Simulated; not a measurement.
# V_O-H in SiO2 (P3_121), charge +1

Wanted: the geometry of V_O-H at charge +1 in SiO2 (P3_121), and the states that it brings. We take a cell of 72 host atoms with 1 O taken out and 1 H put in.

Calculated with an electronic-structure code; plane-wave PAW DFT, r2SCAN; relaxation and single points of a defect supercell at fixed charge in a uniform background.

## 1. Set-up

The cell holds 72 atoms: 24 Si, 47 O and 1 H. Its edges and angles: a = 9.842 Å, b = 9.842 Å, c = 10.833 Å, α = 90.0°, β = 90.0°, γ = 120.0°. It derives from SiO2 (space group P3_121). Nearest the centre at fractional (0.293, 0.428, 0.559): H72 at 0.09 Å, Si10 at 1.61 Å, Si29 at 1.62 Å, O15 at 2.62 Å, O33 at 2.62 Å, O9 at 2.62 Å, O34 at 2.64 Å, O4 at 2.65 Å. The cell carries charge +1.

The host's dielectric constants go in as inputs: (2.49, 2.49, 2.52) for the electrons alone, (4.64, 4.64, 4.86) with the ions, computed on the host (DFPT, PBEsol, on the r2SCAN cell), and a cell off the functional's own equilibrium shifts the ionic part.

The cell's shortest repeat is 9.8 Å.

## 2. Relaxation, r2SCAN

Each atom starts 0.05 Å or so off its site in a random direction. Forces are taken at one point at (¼, ¼, ¼). The cell holds 1 electron fewer than the neutral one, with a uniform background that keeps it neutral on the whole.

File qp1.relax/input.yaml:

```yaml
crystal:
  lattice:
    - [9.84220413, 0.0, 0.0]
    - [-4.92110207, 8.52359881, 0.0]
    - [0.0, 0.0, 10.83306953]
  atoms:
    - { symbol: Si, position: [0.26551436, 0.26551436, 0.0] }
    - { symbol: Si, position: [0.0, 0.23448564, 0.33333333] }
    - { symbol: Si, position: [0.23448564, 0.0, 0.16666667] }
    - { symbol: O, position: [0.13451903, 0.2066065, 0.39229212] }
    - { symbol: O, position: [0.2933935, 0.42791253, 0.05895878] }
    - { symbol: O, position: [0.07208747, 0.36548097, 0.22562545] }
    - { symbol: O, position: [0.2066065, 0.13451903, 0.10770788] }
    - { symbol: O, position: [0.36548097, 0.07208747, 0.27437455] }
    - { symbol: O, position: [0.42791253, 0.2933935, 0.44104122] }
    - { symbol: Si, position: [0.26551436, 0.26551436, 0.5] }
    - { symbol: Si, position: [0.0, 0.23448564, 0.83333333] }
    - { symbol: Si, position: [0.23448564, 0.0, 0.66666667] }
    - { symbol: O, position: [0.13451903, 0.2066065, 0.89229212] }
    - { symbol: O, position: [0.07208747, 0.36548097, 0.72562545] }
    - { symbol: O, position: [0.2066065, 0.13451903, 0.60770788] }
    - { symbol: O, position: [0.36548097, 0.07208747, 0.77437455] }
    - { symbol: O, position: [0.42791253, 0.2933935, 0.94104122] }
    - { symbol: Si, position: [0.26551436, 0.76551436, 0.0] }
    - { symbol: Si, position: [0.0, 0.73448564, 0.33333333] }
    - { symbol: Si, position: [0.23448564, 0.5, 0.16666667] }
    - { symbol: O, position: [0.13451903, 0.7066065, 0.39229212] }
    - { symbol: O, position: [0.2933935, 0.92791253, 0.05895878] }
    - { symbol: O, position: [0.07208747, 0.86548097, 0.22562545] }
    - { symbol: O, position: [0.2066065, 0.63451903, 0.10770788] }
    - { symbol: O, position: [0.36548097, 0.57208747, 0.27437455] }
    - { symbol: O, position: [0.42791253, 0.7933935, 0.44104122] }
    - { symbol: Si, position: [0.26551436, 0.76551436, 0.5] }
    - { symbol: Si, position: [0.0, 0.73448564, 0.83333333] }
    - { symbol: Si, position: [0.23448564, 0.5, 0.66666667] }
    - { symbol: O, position: [0.13451903, 0.7066065, 0.89229212] }
    - { symbol: O, position: [0.2933935, 0.92791253, 0.55895878] }
    - { symbol: O, position: [0.07208747, 0.86548097, 0.72562545] }
    - { symbol: O, position: [0.2066065, 0.63451903, 0.60770788] }
    - { symbol: O, position: [0.36548097, 0.57208747, 0.77437455] }
    - { symbol: O, position: [0.42791253, 0.7933935, 0.94104122] }
    - { symbol: Si, position: [0.76551436, 0.26551436, 0.0] }
    - { symbol: Si, position: [0.5, 0.23448564, 0.33333333] }
    - { symbol: Si, position: [0.73448564, 0.0, 0.16666667] }
    - { symbol: O, position: [0.63451903, 0.2066065, 0.39229212] }
    - { symbol: O, position: [0.7933935, 0.42791253, 0.05895878] }
    - { symbol: O, position: [0.57208747, 0.36548097, 0.22562545] }
    - { symbol: O, position: [0.7066065, 0.13451903, 0.10770788] }
    - { symbol: O, position: [0.86548097, 0.07208747, 0.27437455] }
    - { symbol: O, position: [0.92791253, 0.2933935, 0.44104122] }
    - { symbol: Si, position: [0.76551436, 0.26551436, 0.5] }
    - { symbol: Si, position: [0.5, 0.23448564, 0.83333333] }
    - { symbol: Si, position: [0.73448564, 0.0, 0.66666667] }
    - { symbol: O, position: [0.63451903, 0.2066065, 0.89229212] }
    - { symbol: O, position: [0.7933935, 0.42791253, 0.55895878] }
    - { symbol: O, position: [0.57208747, 0.36548097, 0.72562545] }
    - { symbol: O, position: [0.7066065, 0.13451903, 0.60770788] }
    - { symbol: O, position: [0.86548097, 0.07208747, 0.77437455] }
    - { symbol: O, position: [0.92791253, 0.2933935, 0.94104122] }
    - { symbol: Si, position: [0.76551436, 0.76551436, 0.0] }
    - { symbol: Si, position: [0.5, 0.73448564, 0.33333333] }
    - { symbol: Si, position: [0.73448564, 0.5, 0.16666667] }
    - { symbol: O, position: [0.63451903, 0.7066065, 0.39229212] }
    - { symbol: O, position: [0.7933935, 0.92791253, 0.05895878] }
    - { symbol: O, position: [0.57208747, 0.86548097, 0.22562545] }
    - { symbol: O, position: [0.7066065, 0.63451903, 0.10770788] }
    - { symbol: O, position: [0.86548097, 0.57208747, 0.27437455] }
    - { symbol: O, position: [0.92791253, 0.7933935, 0.44104122] }
    - { symbol: Si, position: [0.76551436, 0.76551436, 0.5] }
    - { symbol: Si, position: [0.5, 0.73448564, 0.83333333] }
    - { symbol: Si, position: [0.73448564, 0.5, 0.66666667] }
    - { symbol: O, position: [0.63451903, 0.7066065, 0.89229212] }
    - { symbol: O, position: [0.7933935, 0.92791253, 0.55895878] }
    - { symbol: O, position: [0.57208747, 0.86548097, 0.72562545] }
    - { symbol: O, position: [0.7066065, 0.63451903, 0.60770788] }
    - { symbol: O, position: [0.86548097, 0.57208747, 0.77437455] }
    - { symbol: O, position: [0.92791253, 0.7933935, 0.94104122] }
    - { symbol: H, position: [0.294817, 0.436772, 0.562337] }
  host:
    repeats: [2, 2, 2]
    atoms:
      - { symbol: Si, position: [0.53102872, 0.53102872, 0.0] }
      - { symbol: Si, position: [0.0, 0.46897128, 0.66666667] }
      # ... 7 more atoms of the perfect host
total_charge: 1
basis:
  ecutwfc: 500
  xc_grid: 2
hamiltonian:
  xc: r2scan
  pseudopotentials: { kind: paw, paw: { folder: soft_1 } }
kpoints:
  mp_grid: { grid: [1, 1, 1], shift: [0.25, 0.25, 0.25] }
scf:
  occupations: { method: fixed }
  max_iter: 80
output:
  forces: true
  charged_corrections:
    epsilon: [2.49, 2.49, 2.52]
    static_epsilon: [4.64, 4.64, 4.86]
    defect_position: [0.293394, 0.427913, 0.558959]
relax:
  f_tol: 0.02
  max_steps: 80
  random_displacement: { amplitude: 0.05, seed: 8143 }
checkpoint:
  write: "../qp1.relax.run"
  compress: false
  write_wavefunctions: true
  write_every: 100000
```

The run is started by

```bash
$ dft run input.yaml --threads 8 --pin off --max-ram 15073MiB --backend cpu --events-out ev --progress --plain --runs-dir out
```

Numbers of over 12 decimals in the logs are rounded to 6 here.

The log of the run:

```text
[... repeated set-up lines and file paths are left out, and long positions are rounded to six places ...]
Engine: dft, aarch64-unknown-linux-gnu
Pseudopotentials: kind: paw
Pseudopotential: Si, paw, valence charge 4, recommended cutoff 500 eV (meta_gga), soft_1/Si.paw
Pseudopotential: O, paw, valence charge 6, recommended cutoff 500 eV (meta_gga), soft_1/O.paw
Pseudopotential: H, paw, valence charge 1, recommended cutoff 500 eV (meta_gga), soft_1/H.paw
Functional definition: r2SCAN
  parameter k0 = 0.174
  parameter k1 = 0.065
  parameter a1 = 4.9479
  exchange = r2scan_x(k0 = k0, k1 = k1, a1 = a1)
  correlation = r2scan_c
Crystal: 72 atoms, lattice volume = 908.797 Å³
Basis set: ecut = 500 eV, 23025 PW (Γ), exchange–correlation on 144×144×160 points (8 copies of the dense FFT grid, shifted against one another)
Bands: 261, of which v1, the nominal top of the filled ones, is band 189 counted from 1 (188 counted from 0)
Symmetry: 1 space group operations
k-points: 1
Non-local potential: Si, projectors of the file, l = 0: 2, l = 1: 2, l = 2: 1
Non-local potential: O, projectors of the file, l = 0: 2, l = 1: 2, l = 2: 1
Non-local potential: H, projectors of the file, l = 0: 2, l = 1: 1
PAW form: soft (Blöchl's): semilocal exchange-correlation on the pseudo side does not see the compensation charge
PAW frozen core: Si, regenerated for the run's functional (the file was generated under x = pbe(κ = 0.804, μ = 0.219515), c = pbe(β = 0.066725))
PAW frozen core: O, regenerated for the run's functional (the file was generated under x = pbe(κ = 0.804, μ = 0.219515), c = pbe(β = 0.066725))
PAW one-centre angular grid: Si, 302 points (default); XC on 160 Gauss nodes
PAW one-centre angular grid: O, 302 points (default); XC on 160 Gauss nodes
PAW one-centre angular grid: H, 302 points (default); XC on 160 Gauss nodes
Initial density: superposition of atomic densities (chi_scale 0.1, normalization cell, long waves kept (reshape's long-wave potential 0.26 eV rms))
Initial wavefunctions: pseudopotential atomic-orbital guess
Functional: x = r2scan, c = r2scan; τ floored in thin density (d = 2e-4 eV/Å³)
SCF iter   1: F=—  HF=-42200.530497 eV  |F-HF|=—  |Δ(HF+E_count)|=         —  Δρ=1.35e-1  dr2=1.51e2  dr2_τ=1.66e1  ethr=3.10e-3  ⟨swp⟩=5.0  Hψ=856  notcnv=0  defer=69
preconditioner: auto → Resta (q_TF=auto, 2.357 Å⁻¹)  ε∞=2.6  [insulator: Δε(μ)=5.831 eV  Ē_g=19.165 eV  n_scr=212 (ndim 8)  ℏωp=23.9 eV  f_vac=0.003  ε∞_Penn≈2.6]
SCF iter   2: F=—  HF=-42164.388568 eV  |F-HF|=—  |Δ(HF+E_count)|=    3.61e1  Δρ=4.50e-2  dr2=8.93e0  dr2_τ=3.13e0  ethr=3.10e-3  ⟨swp⟩=4.0  Hψ=610  notcnv=0  defer=69
SCF iter   3: F=—  HF=-42167.434089 eV  |F-HF|=—  |Δ(HF+E_count)|=    3.05e0  Δρ=2.23e-2  dr2=2.47e0  dr2_τ=1.77e-1  ethr=2.36e-3  ⟨swp⟩=2.0  Hψ=196  notcnv=0  defer=69
SCF iter   4: F=—  HF=-42167.911477 eV  |F-HF|=—  |Δ(HF+E_count)|=   4.77e-1  Δρ=3.30e-3  dr2=6.99e-2  dr2_τ=9.89e-3  ethr=6.55e-4  ⟨swp⟩=3.0  Hψ=340  notcnv=0  defer=70
SCF iter   5: F=—  HF=-42167.909106 eV  |F-HF|=—  |Δ(HF+E_count)|=   2.37e-3  Δρ=1.17e-3  dr2=8.82e-3  dr2_τ=1.19e-3  ethr=1.85e-5  ⟨swp⟩=4.0  Hψ=463  notcnv=0  defer=70
SCF iter   6: F=—  HF=-42167.913613 eV  |F-HF|=—  |Δ(HF+E_count)|=   4.51e-3  Δρ=2.92e-4  dr2=6.57e-4  dr2_τ=6.99e-5  ethr=2.33e-6  ⟨swp⟩=2.0  Hψ=384  notcnv=0  defer=70
SCF iter   7: F=—  HF=-42167.914112 eV  |F-HF|=—  |Δ(HF+E_count)|=   4.99e-4  Δρ=1.41e-4  dr2=1.32e-4  dr2_τ=1.70e-5  ethr=1.74e-7  ⟨swp⟩=2.0  Hψ=384  notcnv=0  defer=70
SCF iter   8: F=-42167.914121 eV  HF=-42167.914116 eV  |F-HF|=5.20e-6  |Δ(HF+E_count)|=   3.86e-6  Δρ=2.98e-5  dr2=6.01e-6  dr2_τ=5.76e-7  ethr=2.65e-9  ⟨swp⟩=4.0  Hψ=1018  notcnv=0
SCF 1 converged in 8 iterations: F = -42167.914121 eV  dr2 = 6.01e-6
  greatest PAW one-centre occupation: 0.874 electrons in one spin orbital (limit 2), on the O atom at site 24 (counted from 0), in its partial waves of l = 0
relax step   1: F+E_penalty+E_count = -42167.91412075 eV  Δ(F+E_penalty+E_count) = +0.000e0 eV  max|allowed force component| = 5.222e0 eV/Å  Δτ_max = 0.0000 Å  (8 SCF iters, dr2 threshold 1.00e-5 eV, accepted)
[... the SCF cycles and remarks between the steps are left out from here to the last step ...]
relax step   2: F+E_penalty+E_count = -42170.06696329 eV  Δ(F+E_penalty+E_count) = -2.153e0 eV  max|allowed force component| = 3.068e0 eV/Å  Δτ_max = 0.0793 Å  (6 SCF iters, dr2 threshold 1.00e-4 eV, accepted)
relax step   3: F+E_penalty+E_count = -42171.60250384 eV  Δ(F+E_penalty+E_count) = -1.536e0 eV  max|allowed force component| = 8.517e-1 eV/Å  Δτ_max = 0.2000 Å  (6 SCF iters, dr2 threshold 1.00e-4 eV, accepted)
relax step   4: F+E_penalty+E_count = -42171.68895122 eV  Δ(F+E_penalty+E_count) = -8.645e-2 eV  max|allowed force component| = 2.742e-1 eV/Å  Δτ_max = 0.0731 Å  (6 SCF iters, dr2 threshold 5.59e-5 eV, accepted)
relax step   5: F+E_penalty+E_count = -42171.70049061 eV  Δ(F+E_penalty+E_count) = -1.154e-2 eV  max|allowed force component| = 1.196e-1 eV/Å  Δτ_max = 0.0589 Å  (6 SCF iters, dr2 threshold 5.79e-6 eV, accepted)
relax step   6: F+E_penalty+E_count = -42171.70427912 eV  Δ(F+E_penalty+E_count) = -3.789e-3 eV  max|allowed force component| = 3.588e-2 eV/Å  Δτ_max = 0.0270 Å  (7 SCF iters, dr2 threshold 1.48e-6 eV, accepted)
relax step   7: F+E_penalty+E_count = -42171.70459049 eV  Δ(F+E_penalty+E_count) = -3.114e-4 eV  max|allowed force component| = 3.336e-2 eV/Å  Δτ_max = 0.0176 Å  (7 SCF iters, accepted)
SCF iter   1: F=—  HF=-42171.703967 eV  |F-HF|=—  |Δ(HF+E_count)|=         —  Δρ=4.17e-4  dr2=1.23e-3  dr2_τ=8.86e-3  ethr=2.63e-6  ⟨swp⟩=6.0  Hψ=520  notcnv=0  defer=70
SCF iter   2: F=—  HF=-42171.704263 eV  |F-HF|=—  |Δ(HF+E_count)|=   2.96e-4  Δρ=2.37e-4  dr2=3.86e-4  dr2_τ=1.32e-5  ethr=3.25e-7  ⟨swp⟩=3.0  Hψ=461  notcnv=0  defer=70
SCF iter   3: F=—  HF=-42171.704201 eV  |F-HF|=—  |Δ(HF+E_count)|=   6.23e-5  Δρ=6.48e-5  dr2=2.18e-5  dr2_τ=5.03e-6  ethr=1.02e-7  ⟨swp⟩=2.0  Hψ=383  notcnv=0  defer=66
SCF iter   4: F=—  HF=-42171.704932 eV  |F-HF|=—  |Δ(HF+E_count)|=   7.31e-4  Δρ=2.40e-5  dr2=2.54e-6  dr2_τ=2.95e-7  ethr=5.77e-9  ⟨swp⟩=2.0  Hψ=386  notcnv=0  defer=63
SCF iter   5: F=—  HF=-42171.704934 eV  |F-HF|=—  |Δ(HF+E_count)|=   1.59e-6  Δρ=8.80e-6  dr2=5.39e-7  dr2_τ=8.30e-8  ethr=6.72e-10  ⟨swp⟩=2.0  Hψ=387  notcnv=0  defer=63
SCF iter   6: F=-42171.704933 eV  HF=-42171.704933 eV  |F-HF|=5.24e-9  |Δ(HF+E_count)|=   6.90e-8  Δρ=1.97e-6  dr2=2.69e-8  dr2_τ=2.16e-9  ethr=2.65e-11  ⟨swp⟩=3.0  Hψ=982  notcnv=0
SCF 8 converged in 6 iterations: F = -42171.704933 eV  dr2 = 2.69e-8
relax step   8: F+E_penalty+E_count = -42171.70493343 eV  Δ(F+E_penalty+E_count) = -3.429e-4 eV  max|allowed force component| = 1.106e-2 eV/Å  Δτ_max = 0.0074 Å  (6 SCF iters, accepted)
NSCF: frozen V_eff on 1 k-points
the band table was solved once a step of the walk had ended and its energy, with any forces and stress, was formed, with the checks that follow a solve (1389 applications of the Hamiltonian). They found nothing against the state; [...]
iter 1 solved again at ethr=7.14e-12 eV; its pass at ethr=3.10e-3 eV (dr2=2.70e-8 eV) is discarded
SCF iter   1: F=—  HF=-42171.704933 eV  |F-HF|=—  |Δ(HF+E_count)|=         —  Δρ=1.97e-6  dr2=2.70e-8  dr2_τ=2.16e-9  ethr=7.14e-12  ⟨swp⟩=1.0  Hψ=728  notcnv=0
SCF iter   2: F=-42171.704933 eV  HF=-42171.704933 eV  |F-HF|=7.06e-10  |Δ(HF+E_count)|=  2.76e-10  Δρ=9.12e-7  dr2=6.49e-9  dr2_τ=2.34e-10  ethr=7.13e-12  ⟨swp⟩=3.0  Hψ=626  notcnv=0
SCF 9 converged in 2 iterations: F = -42171.704933 eV  dr2 = 6.49e-9
NSCF: frozen V_eff on 1 k-points
the band table was solved once a step of the walk had ended and its energy, with any forces and stress, was formed, with the checks that follow a solve (926 applications of the Hamiltonian). They found nothing against the state; [...]
SCF converged after 2 iterations
Free energy (F): -42171.704933 eV
Harris-Foulkes:  -42171.704933 eV  (|F-HF|=7.06e-10)
Internal energy: -42171.704933 eV  (E = F + TS)
E sigma→0 (E₀):  -42171.704933 eV
Fermi energy:    1.969230 eV
--- Per-component energies (eV) ---
  E_band       = -1937.956027
  E_kinetic    = 9225.757271
  E_local      = -23266.127184  (includes V_loc(G=0)·N_el)
  E_nonlocal   = 2936.877512
  E_hartree    = 8562.633917
  E_xc         = -4648.967176
  E_vxc        = -6118.416948  (∫ρ·V_xc dr)
  E_paw        = -20238.265645  (= ΣΔE_a)
  E_vpaw       = -2223.775908  (= ΣTr[D̂ρ^β])
  E_aug_tail   = 0.013332  (compensation charges beyond the density's cutoff)
  E_vtau       = 382.447782  (kinetic-family band-sum trace: ∫τ·v_τ [+ j·A + Jᵃ·Aᵃ] dr)
  E_ewald      = -14740.291333
  E_core_change = -3.335627  (= ΣΔE_core)
  E_smearing   = -0.000000  (= −TS)
  E_closure    = 0.000000  (closes the sum)
  E_deformation_potential = 11.775856  (in the stress; not in F)
  Σ components = -42171.704933   (vs F -42171.704933, Δ=0.00e0)
--- Forces (eV/Å), atoms counted from 1 ---
  atom   1  Si     0.00093576    -0.00161123    -0.00126976
  atom   2  Si    -0.00094401     0.00142109     0.00167446
  [... 1 atom left out ...]
  atom   4  O      0.00029311    -0.00341143    -0.00613319
  [... 4 atoms left out ...]
  atom   9  O     -0.01109257    -0.00037161     0.01049140
  atom  10  Si     0.00518355    -0.00254581    -0.00312172
  [... 3 atoms left out ...]
  atom  14  O     -0.00413947    -0.00715334     0.00166552
  atom  15  O      0.00571478    -0.00096994     0.00633649
  [... 9 atoms left out ...]
  atom  25  O      0.00033391     0.00180806     0.00212786
  [... 3 atoms left out ...]
  atom  29  Si    -0.00034379     0.00775651     0.00850055
  [... 3 atoms left out ...]
  atom  33  O      0.00244509    -0.00208154     0.00027815
  atom  34  O      0.00031033    -0.00586981    -0.00409136
  [... 37 atoms left out ...]
  atom  72  H      0.00008119     0.00837596     0.00017103
  max |Σ_I F_I| component: 9.12e-4 eV/Å
--- Charged-cell corrections in eV (Makov–Payne, q = +1.000 e, ε = [4.640, 4.640, 4.860]) ---
  F (periodic)     = -42171.704933  (uncorrected; the corrections below are reported, never added to it)
  E_corr1          = +0.447975  (monopole, q²α_M/2ε̄L, of the cell on which ε is isotropic)
  F Makov-Payne    = -42171.256959  (F + E_corr1; no measured alignment; for a localised charge, not one spread in a band: unchecked)
  no potential alignment in this run, which stands beside a crystal: run the host's input off dft write-host-input, and read the two finished runs by dft place-levels (neither reads a slab, a wire or a sheet, whose cell leaves a vacuum)
--- Band table (eV) ---
  k-point 0: bands = ["-18.3654", "-18.2527", "-18.0874", "-18.0533", [... 253 left out ...] "14.7901", "14.8514", "14.8990", "14.9507"]
--- Relaxed structure (8 steps of the walk, 8 accepted, 0 SCFs on fresh bases) ---
  F+E_penalty+E_count = -42171.70493343 eV   max|allowed force component| = 1.106e-2 eV/Å
  atoms:
    - { symbol: Si, position: [0.265386, 0.265856, 0.001419] }
    - { symbol: Si, position: [-0.005154, 0.240166, 0.332763] }
    [... 1 atom left out ...]
    - { symbol: O, position: [0.130891, 0.218812, 0.400355] }
    [... 4 atoms left out ...]
    - { symbol: O, position: [0.427416, 0.301103, 0.439162] }
    - { symbol: Si, position: [0.262296, 0.253698, 0.498977] }
    [... 3 atoms left out ...]
    - { symbol: O, position: [0.073192, 0.355196, 0.720483] }
    - { symbol: O, position: [0.208606, 0.131235, 0.608938] }
    [... 9 atoms left out ...]
    - { symbol: O, position: [0.365394, 0.573419, 0.275364] }
    [... 3 atoms left out ...]
    - { symbol: Si, position: [0.232272, 0.498639, 0.673403] }
    [... 3 atoms left out ...]
    - { symbol: O, position: [0.211487, 0.618713, 0.590796] }
    - { symbol: O, position: [0.370647, 0.569404, 0.771103] }
    [... 37 atoms left out ...]
    - { symbol: H, position: [0.292675, 0.412684, 0.570465] }
```

Run time: 69 s. Hardware: 8 threads of Arm Neoverse V2, shared host; peak memory 2.1 GiB; 8.5 min of CPU time.

Relaxation path:

```
step  energy less that of the first step (eV)  largest force component (eV/Å)
   1                                   0.0000                          5.2216
   2                                  -2.1528                          3.0679
   3                                  -3.6884                          0.8517
   4                                  -3.7748                          0.2742
   5                                  -3.7864                          0.1196
   6                                  -3.7902                          0.0359
   7                                  -3.7905                          0.0334
   8                                  -3.7908                          0.0111
```

The atoms that moved most (Å, from the sites as typed, ahead of the random displacement, the mean shift of all atoms taken out):

| atom | dx | dy | dz | length |
| --- | --- | --- | --- | --- |
| O33 | 0.129 | -0.136 | -0.181 | 0.260 |
| H72 | 0.101 | -0.206 | 0.091 | 0.247 |
| O4 | -0.093 | 0.103 | 0.090 | 0.165 |
| O14 | 0.065 | -0.089 | -0.053 | 0.122 |
| O31 | 0.028 | -0.084 | 0.074 | 0.116 |
| Si10 | 0.030 | -0.102 | -0.008 | 0.106 |
| O44 | -0.074 | 0.053 | -0.018 | 0.093 |
| Si2 | -0.076 | 0.047 | -0.004 | 0.089 |

The largest force component ends at 0.0111 eV/Å, within the tolerance of 0.02 eV/Å. The energy fell by 3.79 eV, counted from the randomly displaced start.

The atoms nearest to the centre after the run:

```csv
atom,distance (Å)
H72,0.192
Si29,1.674
Si10,1.712
O33,2.410
O4,2.540
O9,2.575
O14,2.592
O34,2.596
```

Neighbours of the added atoms: H72: Si10 1.63, Si29 1.68, O15 2.50 Å.

(Part 1 of 2 ends here.)

[Logs are printed without paths, hosts, clocks, repeated set-up lines and the standing remarks that a program may print on its own settings, such as how far it seeks lower states.]

[Hosts, paths, dates, database ids (printed as entryN), source tags and the programs' standing remarks are cut or masked in the printed files.]

[A defect's name tells the site on which it was built; relaxed atoms can leave that site.]

[For some hosts the program warned that the k-mesh of the response run may be too coarse for force constants and the static dielectric constant; such warnings are not shown here.]
